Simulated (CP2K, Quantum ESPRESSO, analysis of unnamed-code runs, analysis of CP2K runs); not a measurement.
# Zn_Li in LiF (Fm-3m): how far do the levels depend on the basis and the functional? (CP2K), part 2 of 2

We place the charge-transition levels of Zn_Li in LiF (Fm-3m) with atom-centred orbitals, then repeat the energies at other levels of method to see what holds. Model: a cell of 64 host atoms with 1 Li taken out and 1 Zn put in.

CP2K 2026.2; CP2K Gaussian and plane waves DFT, PBEsol, SR-DZVP basis, GTH potentials; charged supercells in a uniform background, point-charge correction with alignment at far sites; energies and band edges count from a defect-free reference that was run again at each level.

So far. Step 2 (Band edges): The gap at this level is 8.50 eV.

## 3. Relaxing each charge state (continued)

Level of this step: CP2K Gaussian and plane waves DFT, PBEsol, SR-DZVP basis, GTH potentials; relaxation of all atoms of a defect supercell (CP2K).

The steps of the relaxation (22 of 26):

| step | energy less that of the first step (eV) |
| --- | --- |
| 0 | 0.0000 |
| 1 | -0.6823 |
| 2 | -0.7930 |
| 4 | -0.8444 |
| 5 | -0.8489 |
| 6 | -0.8587 |
| 7 | -0.8610 |
| 8 | -0.8640 |
| 10 | -0.8671 |
| 11 | -0.8606 |
| 12 | -0.8656 |
| 13 | -0.6701 |
| 14 | 0.6176 |
| 15 | -0.3801 |
| 17 | -0.8425 |
| 18 | -0.8572 |
| 19 | -0.8665 |
| 20 | -0.8704 |
| 21 | -0.8743 |
| 23 | -0.8772 |
| 24 | -0.8779 |
| 25 | -0.8779 |

The atoms that moved most (Å, the mean shift of all atoms taken out):

| atom | dx | dy | dz | length |
| --- | --- | --- | --- | --- |
| F63 | 0.212 | -0.004 | 0.053 | 0.218 |
| F61 | -0.025 | 0.027 | 0.212 | 0.215 |
| F46 | -0.027 | -0.207 | -0.016 | 0.209 |
| F62 | -0.013 | 0.208 | -0.019 | 0.209 |
| F31 | -0.169 | -0.002 | -0.015 | 0.170 |
| Li58 | 0.042 | 0.105 | 0.113 | 0.159 |
| Li60 | 0.127 | 0.086 | 0.000 | 0.153 |
| F53 | 0.056 | 0.030 | -0.134 | 0.148 |

Neighbours of Zn57 at the end:

| atom | distance (Å) |
| --- | --- |
| F46 | 2.212 |
| F63 | 2.213 |
| F61 | 2.213 |
| F53 | 2.213 |
| F62 | 2.213 |
| F31 | 2.263 |
| Li59 | 2.912 |
| Li42 | 2.914 |
| Li44 | 2.918 |
| Li27 | 2.941 |
| Li58 | 2.945 |
| Li12 | 2.946 |
| Li60 | 2.947 |
| Li51 | 2.948 |
| Li34 | 2.950 |

Energies on the run's own zero. States near gap, by row:

| spin | k | band | energy (eV) | filled by count |
| --- | --- | --- | --- | --- |
| up | 0 | 161 | -0.5568 | 1 |
| up | 0 | 162 | -0.5553 | 1 |
| up | 0 | 163 | -0.3267 | 1 |
| up | 0 | 164 | -0.3033 | 1 |
| up | 0 | 165 | 5.225 | 1 |
| up | 0 | 166 | 8.517 | 0 |
| up | 0 | 167 | 8.985 | 0 |
| up | 0 | 168 | 9.043 | 0 |
| up | 0 | 169 | 9.05 | 0 |
| down | 0 | 160 | -0.5488 | 1 |
| down | 0 | 161 | -0.5471 | 1 |
| down | 0 | 162 | -0.5457 | 1 |
| down | 0 | 163 | -0.2134 | 1 |
| down | 0 | 164 | -0.1846 | 1 |
| down | 0 | 165 | 5.766 | 0 |
| down | 0 | 166 | 8.572 | 0 |
| down | 0 | 167 | 9.329 | 0 |
| down | 0 | 168 | 9.371 | 0 |

The states that were run, at the zone centre alone, on 1 thread of Arm Neoverse V1, shared host:

| charge | moment (μB) | outcome | structures computed | largest displacement of a host atom from its site (Å) | lowest empty less highest filled level (eV) |
| --- | --- | --- | --- | --- | --- |
| +1 | 0 | converged | 12 | 0.11 | 6.95 |
| 0 | 1 | converged | 26 | 0.20 | 0.54 |

Against the host's sites the lattice moves most at charge 0 (0.20 Å); the smallest move among the states is 0.11 Å.

## 4. Corrections and levels

A charged cell interacts with its images and the background. The point-charge term, screened by the static dielectric constant, takes that out, and the potential far from the defect is aligned with the host's. Chemical potentials: F (F2 molecule), Li (bcc) and Zn (hcp), run alike.

By state, in eV; the first energy still holds the atoms taken out or put in:

| charge | moment (μB) | energy over the host, electrons at the valence top | point-charge term | potential shift at far sites | its spread | correction |
| --- | --- | --- | --- | --- | --- | --- |
| 0 | 1 | -1436.138 | 0.000 | - | - | 0.000 |
| +1 | 0 | -1442.791 | 0.266 | 0.111 | 0.061 | 0.377 |

Potentials at atomic sites for charge +1, some of the atoms; distances and the model charge refer to the site on which the defect was built:

| atom | distance from that site (Å) | potential less the host's (eV) | point-charge model (eV) |
| --- | --- | --- | --- |
| F62 | 2.014 | -0.593 | -0.254 |
| Li19 | 2.962 | 0.101 | -0.034 |
| Li27 | 2.987 | 0.084 | -0.030 |
| F48 | 3.509 | 0.248 | 0.035 |
| F56 | 3.542 | 0.244 | 0.038 |
| F15 | 4.548 | 0.117 | 0.066 |
| F29 | 4.560 | 0.103 | 0.067 |
| Li4 | 4.997 | 0.291 | 0.100 |
| Li18 | 5.008 | 0.277 | 0.100 |
| Li33 | 5.757 | 0.207 | 0.109 |
| F39 | 6.112 | 0.236 | 0.130 |

Over the charge states the far sites scatter by a standard deviation of up to 0.06 eV about the model once its mean shift is taken off, which is the uncertainty of the alignment.

Limit set by the element alone; other compounds of these elements are not counted. Chemical potentials from the elements' reference states: F 0.00 eV, Li -5.92 eV, Zn 0.00 eV. Formation energy by charge state (F-rich; gap 8.50 eV):

| charge | at valence top (eV) | at conduction bottom (eV) | correction included (eV) |
| --- | --- | --- | --- |
| +1 | -6.86 | 1.64 | 0.38 |
| 0 | -0.58 | -0.58 | 0.00 |

```json
{"Fermi level (eV)": "0.00", "lowest formation energy (eV)": "-6.86"}
{"Fermi level (eV)": "0.77", "lowest formation energy (eV)": "-6.09"}
{"Fermi level (eV)": "1.54", "lowest formation energy (eV)": "-5.31"}
{"Fermi level (eV)": "2.32", "lowest formation energy (eV)": "-4.54"}
{"Fermi level (eV)": "3.09", "lowest formation energy (eV)": "-3.77"}
{"Fermi level (eV)": "3.86", "lowest formation energy (eV)": "-3.00"}
{"Fermi level (eV)": "4.64", "lowest formation energy (eV)": "-2.22"}
{"Fermi level (eV)": "5.41", "lowest formation energy (eV)": "-1.45"}
{"Fermi level (eV)": "6.18", "lowest formation energy (eV)": "-0.67"}
{"Fermi level (eV)": "6.96", "lowest formation energy (eV)": "-0.58"}
{"Fermi level (eV)": "7.73", "lowest formation energy (eV)": "-0.58"}
{"Fermi level (eV)": "8.50", "lowest formation energy (eV)": "-0.58"}
```

Limit set by the element alone; other compounds of these elements are not counted. Chemical potentials from the elements' reference states: Li 0.00 eV, F -5.92 eV, Zn 0.00 eV. Formation energy by charge state (Li-rich; gap 8.50 eV):

| charge | at valence top (eV) | at conduction bottom (eV) | correction included (eV) |
| --- | --- | --- | --- |
| +1 | -0.93 | 7.57 | 0.38 |
| 0 | 5.34 | 5.34 | 0.00 |

(Fermi level (eV), lowest formation energy (eV)): (0.00, -0.93), (0.77, -0.16), (1.54, 0.61), (2.32, 1.38), (3.09, 2.15), (3.86, 2.93), (4.64, 3.71), (5.41, 4.48), (6.18, 5.25), (6.96, 5.34), (7.73, 5.34), (8.50, 5.34)

So at this level: (+1/0) at 6.28 eV (6.65 without the correction), in a gap of 8.50 eV. At the zone centre alone a defect band is sampled at one point, which in cells of this size can move these levels by tenths of an eV or more.

## 5. CP2K, HSE06, UZH-DZVP, ADMM, Γ

PBEsol makes the gap too small and spreads bound carriers. HSE06 mixes in exact exchange, which the auxiliary density matrix method (ADMM) makes affordable here, with the basis and potentials made for hybrids (UZH-DZVP); a short PBE run supplies the starting orbitals and screens the integrals. The structures are kept, so only the electrons respond.

Contents of defect.inp:

```
&GLOBAL
  PROJECT defect
  RUN_TYPE ENERGY
  PRINT_LEVEL LOW
&END GLOBAL
&FORCE_EVAL
  METHOD QS
  &DFT
    BASIS_SET_FILE_NAME BASIS_MOLOPT_UZH
    BASIS_SET_FILE_NAME BASIS_ADMM_UZH
    POTENTIAL_FILE_NAME POTENTIAL_UZH
    CHARGE 1
    &AUXILIARY_DENSITY_MATRIX_METHOD
      ADMM_TYPE ADMM2
      EXCH_CORRECTION_FUNC PBEX
    &END AUXILIARY_DENSITY_MATRIX_METHOD
    WFN_RESTART_FILE_NAME start-RESTART.wfn
    &MGRID
      CUTOFF 500
      REL_CUTOFF 45
      NGRIDS 5
    &END MGRID
    &QS
      METHOD GPW
      MIN_PAIR_LIST_RADIUS -1
      EPS_DEFAULT 1.0E-10
    &END QS
    &SCF
      SCF_GUESS RESTART
      EPS_SCF 1.0E-6
      MAX_SCF 16
      &OT ON
        MINIMIZER DIIS
        PRECONDITIONER FULL_SINGLE_INVERSE
        ENERGY_GAP 0.001
      &END OT
      &OUTER_SCF ON
        EPS_SCF 1.0E-6
        MAX_SCF 12
      &END OUTER_SCF
    &END SCF
    &XC
      &XC_FUNCTIONAL
        &HYB_GGA_XC_HSE06
        &END HYB_GGA_XC_HSE06
      &END XC_FUNCTIONAL
      &HF
        FRACTION 0.25
        &SCREENING
          EPS_SCHWARZ 1.0E-6
          SCREEN_ON_INITIAL_P T
        &END SCREENING
        &MEMORY
          MAX_MEMORY 1265
        &END MEMORY
        &INTERACTION_POTENTIAL
          POTENTIAL_TYPE SHORTRANGE
          OMEGA 0.11
        &END INTERACTION_POTENTIAL
      &END HF
    &END XC
    &PRINT
      &MULLIKEN ON
        &EACH
          QS_SCF 0
          GEO_OPT 0
          CELL_OPT 0
          MD 0
        &END EACH
        ADD_LAST NUMERIC
      &END MULLIKEN
      &MO_CUBES ON
        NHOMO 8
        NLUMO 5
        WRITE_CUBE F
        &EACH
          QS_SCF 0
          GEO_OPT 0
          CELL_OPT 0
          MD 0
        &END EACH
        ADD_LAST NUMERIC
      &END MO_CUBES
      &E_DENSITY_CUBE ON
        STRIDE 2 2 2
        &EACH
          QS_SCF 0
          GEO_OPT 0
          CELL_OPT 0
          MD 0
        &END EACH
        ADD_LAST NUMERIC
      &END E_DENSITY_CUBE
      &V_HARTREE_CUBE ON
        STRIDE 2 2 2
        &EACH
          QS_SCF 0
          GEO_OPT 0
          CELL_OPT 0
          MD 0
        &END EACH
        ADD_LAST NUMERIC
      &END V_HARTREE_CUBE
    &END PRINT
  &END DFT
  &SUBSYS
    &CELL
      A 8.1668544000 0.0000000000 0.0000000000
      B 0.0000000000 8.1668544000 0.0000000000
      C 0.0000000000 0.0000000000 8.1668544000
      PERIODIC XYZ
    &END CELL
    &COORD
      Li  0.0001990000 -0.0017980000 0.0006540000
      Li  -0.0024380000 2.0245520000 2.0235240000
[... 28 atom lines left out ...]
      F   2.0448440000 4.0826610000 4.0837330000
[... 14 atom lines left out ...]
      F   4.0824550000 2.0410410000 4.0827550000
[... 6 atom lines left out ...]
      F   4.0837300000 4.0825120000 2.0450030000
[... 3 atom lines left out ...]
      Zn  4.0953930000 4.0573080000 4.0986780000
[... 3 atom lines left out ...]
      F   4.0835370000 4.0826570000 6.1261080000
      F   4.0854890000 6.0837960000 4.0838900000
[... 1 atom line left out ...]
      F   6.1237890000 6.1239390000 6.1236720000
    &END COORD
    &KIND Li
      BASIS_SET DZVP-MOLOPT-PBE0-GTH-q3
      POTENTIAL GTH-PBE0-q3
      BASIS_SET AUX_FIT admm-dz-q3
    &END KIND
    &KIND F
      BASIS_SET DZVP-MOLOPT-PBE0-GTH-q7
      POTENTIAL GTH-PBE0-q7
      BASIS_SET AUX_FIT admm-dz-q7
    &END KIND
    &KIND Zn
      BASIS_SET DZVP-MOLOPT-PBE0-GTH-q12
      POTENTIAL GTH-PBE0-q12
      BASIS_SET AUX_FIT admm-dz-q12
    &END KIND
    &PRINT
      &ATOMIC_COORDINATES ON
      &END ATOMIC_COORDINATES
      &CELL ON
      &END CELL
    &END PRINT
  &END SUBSYS
  &PRINT
    &FORCES ON
    &END FORCES
  &END PRINT
&END FORCE_EVAL
```

Contents of start.inp:

```
&GLOBAL
  PROJECT start
  RUN_TYPE ENERGY
  PRINT_LEVEL LOW
&END GLOBAL
&FORCE_EVAL
  METHOD QS
  &DFT
    BASIS_SET_FILE_NAME BASIS_MOLOPT_UZH
    BASIS_SET_FILE_NAME BASIS_ADMM_UZH
    POTENTIAL_FILE_NAME POTENTIAL_UZH
    CHARGE 1
    &MGRID
      CUTOFF 500
      REL_CUTOFF 45
      NGRIDS 5
    &END MGRID
    &QS
      METHOD GPW
      EPS_DEFAULT 1.0E-10
    &END QS
    &SCF
      SCF_GUESS ATOMIC
      EPS_SCF 1.0E-4
      MAX_SCF 16
      &OT ON
        MINIMIZER DIIS
        PRECONDITIONER FULL_ALL
        ENERGY_GAP 0.001
      &END OT
      &OUTER_SCF ON
        EPS_SCF 1.0E-4
        MAX_SCF 12
      &END OUTER_SCF
    &END SCF
    &XC
      &XC_FUNCTIONAL PBE
      &END XC_FUNCTIONAL
    &END XC
    &PRINT
      &MULLIKEN ON
        &EACH
          QS_SCF 0
          GEO_OPT 0
          CELL_OPT 0
          MD 0
        &END EACH
        ADD_LAST NUMERIC
      &END MULLIKEN
      &MO_CUBES ON
        NHOMO 8
        NLUMO 5
        WRITE_CUBE F
        &EACH
          QS_SCF 0
          GEO_OPT 0
          CELL_OPT 0
          MD 0
        &END EACH
        ADD_LAST NUMERIC
      &END MO_CUBES
    &END PRINT
  &END DFT
  &SUBSYS
    &CELL
      A 8.1668544000 0.0000000000 0.0000000000
      B 0.0000000000 8.1668544000 0.0000000000
      C 0.0000000000 0.0000000000 8.1668544000
      PERIODIC XYZ
    &END CELL
    &COORD
      Li  0.0001990000 -0.0017980000 0.0006540000
      Li  -0.0024380000 2.0245520000 2.0235240000
[... 28 atom lines left out ...]
      F   2.0448440000 4.0826610000 4.0837330000
[... 14 atom lines left out ...]
      F   4.0824550000 2.0410410000 4.0827550000
[... 6 atom lines left out ...]
      F   4.0837300000 4.0825120000 2.0450030000
[... 3 atom lines left out ...]
      Zn  4.0953930000 4.0573080000 4.0986780000
[... 3 atom lines left out ...]
      F   4.0835370000 4.0826570000 6.1261080000
      F   4.0854890000 6.0837960000 4.0838900000
[... 1 atom line left out ...]
      F   6.1237890000 6.1239390000 6.1236720000
    &END COORD
    &KIND Li
      BASIS_SET DZVP-MOLOPT-PBE0-GTH-q3
      POTENTIAL GTH-PBE0-q3
    &END KIND
    &KIND F
      BASIS_SET DZVP-MOLOPT-PBE0-GTH-q7
      POTENTIAL GTH-PBE0-q7
    &END KIND
    &KIND Zn
      BASIS_SET DZVP-MOLOPT-PBE0-GTH-q12
      POTENTIAL GTH-PBE0-q12
    &END KIND
    &PRINT
      &ATOMIC_COORDINATES ON
      &END ATOMIC_COORDINATES
      &CELL ON
      &END CELL
    &END PRINT
  &END SUBSYS
  &PRINT
    &FORCES ON
    &END FORCES
  &END PRINT
&END FORCE_EVAL
```

Launch:

```console
OMP_NUM_THREADS=1 cp2k.psmp -i start.inp -o start.out
OMP_NUM_THREADS=1 cp2k.psmp -i defect.inp -o defect.out
```

Numbers of over 12 decimals in the logs are rounded to 6 here.

Output:

```text
CP2K| version string:                                       CP2K version 2026.2
 CP2K| Input file name                                                defect.inp

[...]
GLOBAL| Basis set file name                                    BASIS_MOLOPT_UZH
 GLOBAL| Potential file name                                       POTENTIAL_UZH
[...]
GLOBAL| Project name                                                     defect
 GLOBAL| Run type                                                         ENERGY
[...]
GLOBAL| Total number of message passing processes                             1
 GLOBAL| Number of threads for this process                                    1
[...]
CELL| Volume [angstrom^3]:                                           544.708859
 CELL| Vector a [angstrom]:       8.167     0.000     0.000   |a| =     8.166854
 CELL| Vector b [angstrom]:       0.000     8.167     0.000   |b| =     8.166854
 CELL| Vector c [angstrom]:       0.000     0.000     8.167   |c| =     8.166854
 CELL| Angle (b,c), alpha [degree]:                                    90.000000
 CELL| Angle (a,c), beta  [degree]:                                    90.000000
 CELL| Angle (a,b), gamma [degree]:                                    90.000000
 CELL| Numerically orthorhombic:                                             YES
 CELL| Periodicity                                                           XYZ

[...]
TOTAL NUMBERS AND MAXIMUM NUMBERS

  Total number of            - Atomic kinds:                                   3
                             - Atoms:                                         64
                             - Shell sets:                                    64
[...]
Hartree-Fock Exchange energy:                               -43.076805

  Total energy:                                             -1072.236459

  outer SCF iter =    1 RMS gradient =   0.88E-06 energy =      -1072.2364586616
  outer SCF loop converged in   1 iterations or    9 steps

 The electron density is written in Cube    file format to the file:

 defect-ELECTRON_DENSITY-1_0.cube

 !-----------------------------------------------------------------------------!
                     Mulliken Population Analysis

 #  Atom  Element  Kind  Atomic population                           Net charge
       1     Li       1          2.292552                              0.707448
       2     Li       1          2.245313                              0.754687
       3     Li       1          2.253363                              0.746637
[...]
63     F        2          7.694757                             -0.694757
      64     F        2          7.762708                             -0.762708
 # Total charge                            328.000000                  1.000000

 !-----------------------------------------------------------------------------!

  Eigenvalues of the occupied subspace spin            1
 ---------------------------------------------
      -1.66699723     -1.66534747     -1.66509507     -1.66404903
      -1.66390735     -1.66374260     -1.66367511     -1.66349359
      -1.66335427     -1.66332021     -1.66324037     -1.66306213
[...]
-0.07439504     -0.07307068     -0.07303033     -0.07297689
 Fermi Energy [eV] :   -1.985802

  Using OT eigensolver for additional unoccupied orbitals spin            1
  Lowest Eigenvalues of the unoccupied subspace spin            1
 -----------------------------------------------------
 OT| Eigensolver reached convergence in 95 iterations
       0.27388919      0.35322064      0.38525212      0.38555860
       0.38580775

 HOMO - LUMO gap [eV] :    9.438706

 ENERGY| Total FORCE_EVAL ( QS ) energy [hartree]          -1072.236459
```

By state, in eV; the first energy still holds the atoms taken out or put in:

| charge | moment (μB) | energy over the host, electrons at the valence top | point-charge term | potential shift at far sites | its spread | correction |
| --- | --- | --- | --- | --- | --- | --- |
| 0 | 1 | -1457.046 | 0.000 | - | - | 0.000 |
| +1 | 0 | -1465.412 | 0.266 | 0.124 | 0.062 | 0.390 |

Against the first level the gap goes from 8.50 to 10.68 eV, and the level that moves most, (+1/0), from 6.28 to 7.98 eV; counted from the conduction bottom it moves by 0.48 eV, so it follows the conduction band more closely, by this count alone (no common zero is set between the two levels of method).

## 6. Side by side

Gap and levels in eV, each above its own valence top:

| level of method | gap | (+1/0) | runs |
| --- | --- | --- | --- |
| CP2K, PBEsol, SR-DZVP, Γ | 8.50 | 6.28 | relaxations |
| CP2K, HSE06, UZH-DZVP, ADMM, Γ | 10.68 | 7.98 | single points |

## 7. Results

```
gap of the host (CP2K, PBEsol)                   : 8.50 eV
gap with HSE06                                   : 10.68 eV
level (plus 1/0), CP2K, PBEsol, SR-DZVP, Γ       : 6.28 eV above the valence top
level (plus 1/0), CP2K, HSE06, UZH-DZVP, ADMM, Γ : 7.98 eV above the valence top
```

What this shows: At the level trusted most (CP2K, HSE06, UZH-DZVP, ADMM, Γ) the charge changes at 7.98 eV (+1/0) above the valence top, in a gap of 10.68 eV. HSE06, with its own basis and potentials, opens the gap by 2.18 eV, and the levels move by 1.70 eV against the valence top; a relaxation under the hybrid, not done here, would move them further. CP2K warns that the screened exchange reaches further than half the cell and that total energies may suffer; neither this nor the small auxiliary basis was tested against a larger cell or plane waves, so the hybrid's gap and levels are rough. The formation energy turns negative for some Fermi levels (Li-rich), which would push the Fermi level away from there. Only the charges 0 and +1 were placed; others may be stable too. Compounds of Zn with the host's elements are not counted; they lower the chemical potential of the dopant and raise these formation energies. With its standard share of exact exchange, a screened hybrid still makes the gap of so wide-gap an insulator too small, which bears on the distance of the levels from both edges. What this leaves open: sampling at the zone centre alone can move energies of charged and open-shell states by tenths of an eV or more in cells of this size; the images are only 8.2 Å apart; where a gas molecule sets a chemical potential or the host's formation energy, its binding is uncorrected.

[Logs are printed without paths, hosts, clocks, repeated set-up lines and the standing remarks that a program may print on its own settings, such as how far it seeks lower states.]

[Hosts, paths, dates, database ids (printed as entryN), source tags and the programs' standing remarks are cut or masked in the printed files.]

[For some hosts the program warned that the k-mesh of the response run may be too coarse for force constants and the static dielectric constant; such warnings are not shown here.]

[Charge tables in the logs are Mulliken or Hirshfeld populations, whose sizes and signs can differ; where basis functions stand at a vacancy, SIESTA counts their charge against the missing atom's valence.]

[In relaxation paths of CP2K, step 0 can be the structure after the first move, since the trajectory file begins there, and the last row can be the final structure solved once more.]

[This study's Quantum ESPRESSO runs used version 7.5.]
